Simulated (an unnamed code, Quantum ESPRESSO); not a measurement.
# NaHO: band edges in two programs, part 2 of 5

Aim: do two plane-wave programs agree on the gap, masses and deformation potentials of NaHO?

Quantum ESPRESSO 7.5 and the unnamed code; DFT PBEsol, scalar-relativistic, plane waves, GBRV ultrasoft pseudopotentials (the session's first sound run).

So far, gap on the ground-state mesh (eV): step 2 (ground state, Quantum ESPRESSO) 3.36.

## (3) Bands over the whole zone, Quantum ESPRESSO

Transport needs the bands over the whole zone. They are solved at fixed density on 12×12×12 points, with empty bands.

nscf.in reads:

```
&CONTROL
  verbosity = 'high'
  calculation = 'nscf'
  prefix      = 'x'
  outdir      = './tmp'
  pseudo_dir  = './pseudo'
/
&SYSTEM
  nbnd = 17
  ibrav       = 0
  nat         = 3
  ntyp        = 3
  ecutwfc     = 45.0
  ecutrho     = 270.0
  occupations = 'fixed'
/
&ELECTRONS
  diago_full_acc = .true.
  diago_thr_init = 1.0d-9
  conv_thr         = 1.0d-12
  mixing_beta      = 0.7
  electron_maxstep = 100
/
ATOMIC_SPECIES
 Na     22.9898  Na.upf
 H       1.0080  H.upf
 O      15.9990  O.upf
CELL_PARAMETERS angstrom
     1.878585721    1.084601972    2.464247079
    -1.878585721    1.084601972    2.464247079
     0.000000000   -2.169203944    2.464247079
ATOMIC_POSITIONS crystal
 Na     0.017085972   0.017085972   0.017085972
 H      0.614552942   0.614552942   0.614552942
 O      0.481566086   0.481566086   0.481566086
K_POINTS automatic
 12 12 12 0 0 0
```

Started as:

```console
> OMP_NUM_THREADS=1 mpirun -n 4 pw.x -nk 4 -in nscf.in > nscf.out
```

The log of the run:

```text
[banner, memory and clock lines left out]
Program PWSCF v.7.5

     Atomic positions and unit cell read from directory:
     ./tmp/x.save/

     Message from routine setup:
     using ibrav=0 with symmetry is DISCOURAGED, use correct ibrav instead

     G-vector sticks info

     bravais-lattice index     =            0
     lattice parameter (alat)  =       6.2039  a.u.
     unit-cell volume          =     203.2982 (a.u.)^3
     number of atoms/cell      =            3
     number of atomic types    =            3
     number of electrons       =        16.00
     number of Kohn-Sham states=           17
     kinetic-energy cutoff     =      45.0000  Ry
     charge density cutoff     =     270.0000  Ry
     Exchange-correlation= SLA  PW   PSX  PSC
                           (   1   4  10   8   0   0   0)

     celldm(1)=   6.203934  celldm(2)=   0.000000  celldm(3)=   0.000000
     celldm(4)=   0.000000  celldm(5)=   0.000000  celldm(6)=   0.000000

     crystal axes: (cart. coord. in units of alat)
               a(1) = (   0.572220   0.330371   0.750613 )
               a(2) = (  -0.572220   0.330371   0.750613 )
               a(3) = (   0.000000  -0.660742   0.750613 )

     reciprocal axes: (cart. coord. in units 2 pi/alat)
               b(1) = (  0.873790  0.504483  0.444082 )
               b(2) = ( -0.873790  0.504483  0.444082 )
               b(3) = ( -0.000000 -1.008966  0.444082 )

     PseudoPot. # 1 for Na read from file:
     ./pseudo/Na.upf
     Pseudo is Ultrasoft, Zval =  9.0
     Using radial grid of  819 points,  5 beta functions with:
                l(1) =   0
                l(2) =   0
                l(3) =   1
                l(4) =   1
                l(5) =   2
     Q(r) pseudized with  8 coefficients,  rinner =    1.250   1.250   1.250
                                                       1.250   1.250

     PseudoPot. # 2 for H  read from file:
     ./pseudo/H.upf
     Pseudo is Ultrasoft, Zval =  1.0
     Using radial grid of  615 points,  2 beta functions with:
                l(1) =   0
                l(2) =   0
     Q(r) pseudized with  8 coefficients,  rinner =    0.700

     PseudoPot. # 3 for O  read from file:
     ./pseudo/O.upf
     Pseudo is Ultrasoft + core correction, Zval =  6.0
     Using radial grid of  737 points,  5 beta functions with:
                l(1) =   0
                l(2) =   0
                l(3) =   1
                l(4) =   1
                l(5) =   2
     Q(r) pseudized with  8 coefficients,  rinner =    0.900   0.900   0.900
                                                       0.900   0.900

     atomic species   valence    mass     pseudopotential
     Na                9.00    22.98980     Na( 1.00)
     H                 1.00     1.00800     H ( 1.00)
     O                 6.00    15.99900     O ( 1.00)

      6 Sym. Ops. (no inversion) found

   Cartesian axes

     site n.     atom                  positions (alat units)
         1        Na     tau(   1) = (   0.0000000  -0.0000000   0.0384748  )
         2        H      tau(   2) = (  -0.0000000   0.0000000   1.3838740  )
         3        O      tau(   3) = (   0.0000000   0.0000000   1.0844090  )

   Crystallographic axes

     site n.     atom                  positions (cryst. coord.)
         1        Na     tau(   1) = (  0.0170860  0.0170860  0.0170860  )
         2        H      tau(   2) = (  0.6145529  0.6145529  0.6145529  )
         3        O      tau(   3) = (  0.4815661  0.4815661  0.4815661  )

     number of k points=   189
                       cart. coord. in units 2pi/alat
        k(    1) = (   0.0000000   0.0000000   0.0000000), wk =   0.0011574
        k(    2) = (  -0.0000000  -0.0840805   0.0370068), wk =   0.0069444
        k(    3) = (  -0.0000000  -0.1681610   0.0740136), wk =   0.0069444
        k(    4) = (  -0.0000000  -0.2522416   0.1110204), wk =   0.0069444
        k(    5) = (  -0.0000000  -0.3363221   0.1480272), wk =   0.0069444
        k(    6) = (  -0.0000000  -0.4204026   0.1850340), wk =   0.0069444
        [...]

                       cryst. coord.
        k(    1) = (   0.0000000   0.0000000   0.0000000), wk =   0.0011574
        k(    2) = (   0.0000000   0.0000000   0.0833333), wk =   0.0069444
        k(    3) = (   0.0000000   0.0000000   0.1666667), wk =   0.0069444
        k(    4) = (   0.0000000   0.0000000   0.2500000), wk =   0.0069444
        k(    5) = (   0.0000000   0.0000000   0.3333333), wk =   0.0069444
        k(    6) = (   0.0000000   0.0000000   0.4166667), wk =   0.0069444
        [...]

     Dense  grid:    15211 G-vectors     FFT dimensions: (  36,  36,  36)

     Smooth grid:     8275 G-vectors     FFT dimensions: (  27,  27,  27)

     Check: negative core charge=   -0.000003

     The potential is recalculated from file :
     ./tmp/x.save/charge-density

     Starting wfcs are   10 randomized atomic wfcs +    7 random wfcs

     Band Structure Calculation
     Davidson diagonalization with overlap

     Computing kpt #:     1  of    48 on this pool

     Computing kpt #:     2  of    48 on this pool

     Computing kpt #:     3  of    48 on this pool

     Computing kpt #:     4  of    48 on this pool

     Computing kpt #:     5  of    48 on this pool

     Computing kpt #:     6  of    48 on this pool

     Computing kpt #:     7  of    48 on this pool

     Computing kpt #:     8  of    48 on this pool

     Computing kpt #:     9  of    48 on this pool

     Computing kpt #:    10  of    48 on this pool

     Computing kpt #:    11  of    48 on this pool

     Computing kpt #:    12  of    48 on this pool

     Computing kpt #:    13  of    48 on this pool

     Computing kpt #:    14  of    48 on this pool

     Computing kpt #:    15  of    48 on this pool

     Computing kpt #:    16  of    48 on this pool

[...]
Computing kpt #:    41  of    48 on this pool

     Computing kpt #:    42  of    48 on this pool

     Computing kpt #:    43  of    48 on this pool

     Computing kpt #:    44  of    48 on this pool

     Computing kpt #:    45  of    48 on this pool

     Computing kpt #:    46  of    48 on this pool

     Computing kpt #:    47  of    48 on this pool

     Computing kpt #:    48  of    48 on this pool

     ethr =  1.00E-09,  avg # of iterations = 23.6

     End of band structure calculation

          k = 0.0000 0.0000 0.0000 (  1047 PWs)   bands (ev):

   -46.9025 -18.9725 -18.9725 -18.9560 -15.1820  -1.3260   1.9091   1.9091
     5.2661  15.0657  15.0657  15.4698  19.5330  20.5888  20.5888  23.0173
    23.0173

          k =-0.0000-0.0841 0.0370 (  1049 PWs)   bands (ev):

   -46.9021 -18.9830 -18.9723 -18.9578 -15.1545  -1.3776   1.7320   1.9018
     5.5287  14.3871  15.1530  15.9245  19.5927  20.2497  21.1070  22.9771
    23.3835

          k =-0.0000-0.1682 0.0740 (  1043 PWs)   bands (ev):

   -46.9010 -19.0134 -18.9718 -18.9603 -15.0795  -1.5279   1.3575   1.8820
     6.1557  13.4711  15.3882  16.3601  19.6566  19.7468  22.1936  23.1211
    24.0292

          k =-0.0000-0.2522 0.1110 (  1038 PWs)   bands (ev):

   -46.8996 -19.0545 -18.9712 -18.9628 -14.9768  -1.7532   0.9986   1.8552
     6.9071  12.6371  15.6850  16.6870  19.2277  20.0278  22.2846  24.3868
    24.5138

     [... levels at further points cut ...]
          k = 0.0000 0.0000-0.6661 (  1054 PWs)   bands (ev):

   -46.8904 -19.1035 -18.9972 -18.9972 -14.5510  -3.3236   1.2996   1.2996
     9.0934  12.2375  15.3248  15.3248  19.7421  19.8460  19.8460  20.3741
    28.2205

     highest occupied, lowest unoccupied level (ev):     1.9091    5.2661

     XML data file, pseudopotentials, collected wavefunctions
```

This step gave:

```
gap on the band mesh : 3.357 eV
```

## (4) Effective masses, Quantum ESPRESSO

Central differences along 13 directions give the curvature at each extremum. Two step lengths are used, which the caption names.

bands.in, as its differences from nscf.in of step 3:

```diff
@@ -2,3 +2,3 @@
   verbosity = 'high'
-  calculation = 'nscf'
+  calculation = 'bands'
   prefix      = 'x'
@@ -35,3 +35,12 @@
  O      0.481566086   0.481566086   0.481566086
-K_POINTS automatic
- 12 12 12 0 0 0
+K_POINTS crystal
+ 106
+   0.000000000  0.000000000  0.000000000 1
+   0.002391890 -0.002391890  0.000000000 1
+   0.001380958  0.001380958 -0.002761916 1
+   0.003137577  0.003137577  0.003137577 1
+   0.002667806 -0.000714837 -0.001952970 1
+   0.000714837 -0.002667806  0.001952970 1
+   0.003909923  0.000527280  0.002218602 1
+  -0.000527280 -0.003909923 -0.002218602 1
+      [... 98 more points cut here ...]
```

Started as:

```console
> OMP_NUM_THREADS=1 mpirun -n 4 pw.x -nk 4 -in bands.in > bands.out
```

The log of the run:

```text
[banner, memory and clock lines left out]
Program PWSCF v.7.5

     Atomic positions and unit cell read from directory:
     ./tmp/x.save/

     Message from routine setup:
     using ibrav=0 with symmetry is DISCOURAGED, use correct ibrav instead

     G-vector sticks info

     bravais-lattice index     =            0
     lattice parameter (alat)  =       6.2039  a.u.
     unit-cell volume          =     203.2982 (a.u.)^3
     number of atoms/cell      =            3
     number of atomic types    =            3
     number of electrons       =        16.00
     number of Kohn-Sham states=           17
     kinetic-energy cutoff     =      45.0000  Ry
     charge density cutoff     =     270.0000  Ry
     Exchange-correlation= SLA  PW   PSX  PSC
                           (   1   4  10   8   0   0   0)

     celldm(1)=   6.203934  celldm(2)=   0.000000  celldm(3)=   0.000000
     celldm(4)=   0.000000  celldm(5)=   0.000000  celldm(6)=   0.000000

     crystal axes: (cart. coord. in units of alat)
               a(1) = (   0.572220   0.330371   0.750613 )
               a(2) = (  -0.572220   0.330371   0.750613 )
               a(3) = (   0.000000  -0.660742   0.750613 )

     reciprocal axes: (cart. coord. in units 2 pi/alat)
               b(1) = (  0.873790  0.504483  0.444082 )
               b(2) = ( -0.873790  0.504483  0.444082 )
               b(3) = ( -0.000000 -1.008966  0.444082 )

     PseudoPot. # 1 for Na read from file:
     ./pseudo/Na.upf
     Pseudo is Ultrasoft, Zval =  9.0
     Using radial grid of  819 points,  5 beta functions with:
                l(1) =   0
                l(2) =   0
                l(3) =   1
                l(4) =   1
                l(5) =   2
     Q(r) pseudized with  8 coefficients,  rinner =    1.250   1.250   1.250
                                                       1.250   1.250

     PseudoPot. # 2 for H  read from file:
     ./pseudo/H.upf
     Pseudo is Ultrasoft, Zval =  1.0
     Using radial grid of  615 points,  2 beta functions with:
                l(1) =   0
                l(2) =   0
     Q(r) pseudized with  8 coefficients,  rinner =    0.700

     PseudoPot. # 3 for O  read from file:
     ./pseudo/O.upf
     Pseudo is Ultrasoft + core correction, Zval =  6.0
     Using radial grid of  737 points,  5 beta functions with:
                l(1) =   0
                l(2) =   0
                l(3) =   1
                l(4) =   1
                l(5) =   2
     Q(r) pseudized with  8 coefficients,  rinner =    0.900   0.900   0.900
                                                       0.900   0.900

     atomic species   valence    mass     pseudopotential
     Na                9.00    22.98980     Na( 1.00)
     H                 1.00     1.00800     H ( 1.00)
     O                 6.00    15.99900     O ( 1.00)

      6 Sym. Ops. (no inversion) found

   Cartesian axes

     site n.     atom                  positions (alat units)
         1        Na     tau(   1) = (   0.0000000  -0.0000000   0.0384748  )
         2        H      tau(   2) = (  -0.0000000   0.0000000   1.3838740  )
         3        O      tau(   3) = (   0.0000000   0.0000000   1.0844090  )

   Crystallographic axes

     site n.     atom                  positions (cryst. coord.)
         1        Na     tau(   1) = (  0.0170860  0.0170860  0.0170860  )
         2        H      tau(   2) = (  0.6145529  0.6145529  0.6145529  )
         3        O      tau(   3) = (  0.4815661  0.4815661  0.4815661  )

     number of k points=   106
                       cart. coord. in units 2pi/alat
        k(    1) = (   0.0000000   0.0000000   0.0000000), wk =   0.0188679
        k(    2) = (   0.0041800  -0.0000000   0.0000000), wk =   0.0188679
        k(    3) = (   0.0000000   0.0041800  -0.0000000), wk =   0.0188679
        k(    4) = (  -0.0000000   0.0000000   0.0041800), wk =   0.0188679
        k(    5) = (   0.0029557   0.0029557  -0.0000000), wk =   0.0188679
        k(    6) = (   0.0029557  -0.0029557   0.0000000), wk =   0.0188679
        [...]

                       cryst. coord.
        k(    1) = (   0.0000000   0.0000000   0.0000000), wk =   0.0188679
        k(    2) = (   0.0023919  -0.0023919   0.0000000), wk =   0.0188679
        k(    3) = (   0.0013810   0.0013810  -0.0027619), wk =   0.0188679
        k(    4) = (   0.0031376   0.0031376   0.0031376), wk =   0.0188679
        k(    5) = (   0.0026678  -0.0007148  -0.0019530), wk =   0.0188679
        k(    6) = (   0.0007148  -0.0026678   0.0019530), wk =   0.0188679
        [...]

     Dense  grid:    15211 G-vectors     FFT dimensions: (  36,  36,  36)

     Smooth grid:     8275 G-vectors     FFT dimensions: (  27,  27,  27)

     Check: negative core charge=   -0.000003

     The potential is recalculated from file :
     ./tmp/x.save/charge-density

     Starting wfcs are   10 randomized atomic wfcs +    7 random wfcs

     Band Structure Calculation
     Davidson diagonalization with overlap

     Computing kpt #:     1  of    27 on this pool

     Computing kpt #:     2  of    27 on this pool

     Computing kpt #:     3  of    27 on this pool

     Computing kpt #:     4  of    27 on this pool

     Computing kpt #:     5  of    27 on this pool

     Computing kpt #:     6  of    27 on this pool

     Computing kpt #:     7  of    27 on this pool

     Computing kpt #:     8  of    27 on this pool

     Computing kpt #:     9  of    27 on this pool

     Computing kpt #:    10  of    27 on this pool

     Computing kpt #:    11  of    27 on this pool

     Computing kpt #:    12  of    27 on this pool

     Computing kpt #:    13  of    27 on this pool

     Computing kpt #:    14  of    27 on this pool

     Computing kpt #:    15  of    27 on this pool

     Computing kpt #:    16  of    27 on this pool

[...]
Computing kpt #:    20  of    27 on this pool

     Computing kpt #:    21  of    27 on this pool

     Computing kpt #:    22  of    27 on this pool

     Computing kpt #:    23  of    27 on this pool

     Computing kpt #:    24  of    27 on this pool

     Computing kpt #:    25  of    27 on this pool

     Computing kpt #:    26  of    27 on this pool

     Computing kpt #:    27  of    27 on this pool

     ethr =  1.00E-09,  avg # of iterations = 18.7

     End of band structure calculation

          k = 0.0000 0.0000 0.0000 (  1047 PWs)   bands (ev):

   -46.9025 -18.9725 -18.9725 -18.9560 -15.1820  -1.3260   1.9091   1.9091
     5.2661  15.0657  15.0657  15.4698  19.5330  20.5888  20.5888  23.0173
    23.0173

          k = 0.0042-0.0000 0.0000 (  1047 PWs)   bands (ev):

   -46.9025 -18.9725 -18.9725 -18.9560 -15.1820  -1.3261   1.9086   1.9090
     5.2667  15.0619  15.0658  15.4732  19.5328  20.5887  20.5896  23.0173
    23.0178

          k = 0.0000 0.0042-0.0000 (  1047 PWs)   bands (ev):

   -46.9025 -18.9725 -18.9725 -18.9560 -15.1820  -1.3261   1.9086   1.9090
     5.2667  15.0619  15.0658  15.4732  19.5328  20.5887  20.5896  23.0173
    23.0178

          k =-0.0000 0.0000 0.0042 (  1047 PWs)   bands (ev):

   -46.9025 -18.9725 -18.9725 -18.9560 -15.1820  -1.3263   1.9090   1.9090
     5.2666  15.0659  15.0659  15.4683  19.5345  20.5876  20.5876  23.0185
    23.0185

     [... levels at further points cut ...]
          k = 0.0091-0.0091-0.0091 (  1049 PWs)   bands (ev):

   -46.9025 -18.9728 -18.9725 -18.9561 -15.1812  -1.3280   1.9042   1.9088
     5.2741  15.0329  15.0685  15.4932  19.5388  20.5727  20.6011  23.0179
    23.0325

     XML data file, pseudopotentials, collected wavefunctions
```

This step gave:

```
gap                             : 3.357 eV
least direct gap at the extrema : 3.357 eV
```

Principal masses from central differences at 0.008 and 0.03 1/Å; none where several bands meet, where no mass tensor could be fitted or where the gap at the point is too small for a parabola; 0.04 and 0.08 1/Å away from Γ, extrapolated to zero step, since the plane-wave count jumps with k. Band extrema:

```
      band  point  k1  k2  k3  valleys in the zone  degeneracy  E - E_VBM (eV)  direct gap there (eV)  m1 (m_e)  m2 (m_e)  m3 (m_e)  DOS mass of one valley (m_e)  conductivity mass (m_e)  non-parabolicity (1/eV)
conduction      Γ   0   0   0                    1           1           3.357                  3.357     0.407     0.407     0.476                         0.429                    0.428                        -
   valence      Γ   0   0   0                    1           2               0                  3.357         -         -         -                             -                        -                        -
```

Cartesian directions of the cell. Directional masses, by row:

```
      band  point  branch from the edge  offset from the edge (eV)  m along 100 (m_e)  m along 010 (m_e)  m along 001 (m_e)  m along 110 (m_e)  m along 101 (m_e)  m along 011 (m_e)  m along 111 (m_e)
conduction      Γ                     1                          0              0.407              0.407              0.476              0.407              0.439              0.439              0.428
   valence      Γ                     1                          0               5.79                5.7               3.71                5.8               5.34               2.58               12.2
   valence      Γ                     2                          0              0.558              0.558               3.71              0.558              0.942               1.17              0.713
```

The refined gap is 3.357 eV, within a few meV of the value on the ground-state mesh.

(Part 2 of 5 ends here.)

[Launcher and loader lines and one remark on files are left out of these logs.]

[Logs are printed without paths, hosts, clocks, repeated set-up lines and the standing remarks that a program may print on its own settings, such as how far it seeks lower states.]

[Hosts, paths, dates, database ids (printed as entryN), source tags and the programs' standing remarks are cut or masked in the printed files.]
